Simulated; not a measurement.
# How BeS absorbs and reflects light

What colour and refractive index does BeS have at this level of theory? The cell comes from an older database entry, whose edges can differ from later determinations, mostly by under a per cent.

Main program and level: unnamed code; DFT, PBE, plane-wave PAW, default files, scalar-relativistic, independent-particle optical response without local fields.

The database entry behind the starting cell differs from later determinations by our own check (0.1 to 0.3 % short, probably kX units), so it need not match the best structure at ambient conditions.

## Step 1: Set-up

The structure is cubic, space group F-43m (No. 216). Conventional cell: a = 4.850 Å, b = 4.850 Å, c = 4.850 Å, α = 90.00°, β = 90.00°, γ = 90.00°. Nearest to S lie 4 Be at 2.10 Å. Be has 4 S at 2.10 Å nearest. Farther neighbours and most contacts between anions are not listed.

## Step 2: Ground state and bands

First the ground state: is it a metal or has it a gap?

This step: DFT, PBE, plane-wave PAW, default files, scalar-relativistic, ground state.

The input, input.yaml:

```yaml
crystal:
  lattice:
    - [0.0, 2.425, 2.425]
    - [2.425, 0.0, 2.425]
    - [2.425, 2.425, 0.0]
  atoms:
    - { symbol: S, position: [0.75, 0.75, 0.75] }
    - { symbol: Be, position: [0.0, 0.0, 0.0] }
kpoints:
  mp_grid: { grid: [8, 8, 8] }
  band_path:
    path:
      - [[0.0, 0.0, 0.0], [0.5, 0.0, 0.5], [0.5, 0.25, 0.75], [0.375, 0.375, 0.75], [0.0, 0.0, 0.0], [0.5, 0.5, 0.5], [0.625, 0.25, 0.625], [0.5, 0.25, 0.75], [0.5, 0.5, 0.5], [0.375, 0.375, 0.75]]
      - [[0.625, 0.25, 0.625], [0.5, 0.0, 0.5]]
    npoints: 7
scf:
  occupations: { method: fermi_dirac, width: 0.05 }
  n_extra_bands: 6
hamiltonian:
  xc: pbe
  pseudopotentials: { kind: paw }
output:
  forces: true
  stress: true
  populations: true
  write_bands: true
```

Launch:

```sh
> dft run input.yaml --threads 2 --pin off --max-ram 5120MiB --backend cpu --events-out ev --progress --plain --runs-dir out
```

The runs that follow: spectrum; static response with local fields. Settings of the main run: response mesh 11×11×11, line width 0.15 eV, cutoff 420 eV, fixed occupations.

**Question.** What will these runs give for the gap on the path and least direct gap on the path?

Light drives vertical transitions, so the absorption sets in only above the least direct gap, 5.65 eV, apart from the broadening. At this level (PBE, independent particles) BeS has ε∞ = 5.72 (5.27 with local fields) and n = 2.40 at 1550 nm; absorption sets in near 5.7 eV, and Im ε peaks at 6.9 eV. The gap is indirect (3.11 eV), so absorption without phonons can begin only at the direct gap of 5.65 eV.

```
gap on the path                                                                                                                : 3.11 eV
least direct gap on the path                                                                                                   : 5.65 eV
electronic dielectric constant ε∞, mean over x, y and z (by symmetry where fewer were run) (independent particles)             : 5.72
absorption onset, first axis (α over 10⁴ cm⁻¹, or the direct gap if that lies higher)                                          : 5.65 eV
main peak of Im epsilon, first axis                                                                                            : 6.94 eV
electronic dielectric constant ε∞, mean over x, y and z (by symmetry where fewer were run) (static response with local fields) : 5.27
```

Lines 0.15 eV wide carry a tail of absorption under the direct gap, past the threshold already at 5.44 eV. Absorption passes 10⁴ cm⁻¹ from the direct gap on, 5.65 eV, in the ultraviolet, so the visible is passed. The f-sum over the summed bands holds 6.9 of the cell's 8 electrons outside the frozen cores, 2 of which lie in bands more than 12 eV below the Fermi level, whose transitions come at higher energies. Up to 20 eV the strength has a mean oscillator energy of 8.2 eV, close to the main peak. A film 1 µm thick would pass 69 % of daylight and look colourless, dimmed by reflection in transmission (x = 0.314, y = 0.331). With local fields and the functional's kernel the static response is 5.27 against 5.72 for independent particles (-8 %). In the base spectrum excitons and phonon-assisted transitions are missing, and so are local fields; PBE gaps are as a rule too small, which pulls the onset down and ε∞ up. In the base run ε includes the program's bounded estimate of what the bands above those summed add. Besides steps told in other documents, this task had 1 step that ran out of time; those not told in a step above aren't shown.

Run times and hardware (PBE, BeS, 2 atoms, k-mesh 8×8×8, cutoff 420 eV), all on 2 threads of Arm Neoverse V1, shared host:

| run | dense mesh | wall time |
| --- | --- | --- |
| SCF and bands | – | 1.2 s |
| SCF and optical response | 11×11×11 | 9.3 s |
| dielectric response | – | 8.5 s |

[Logs are printed without paths, hosts, clocks, repeated set-up lines and the standing remarks that a program may print on its own settings, such as how far it seeks lower states.]

[Hosts, paths, dates, database ids (printed as entryN), source tags and the programs' standing remarks are cut or masked in the printed files.]
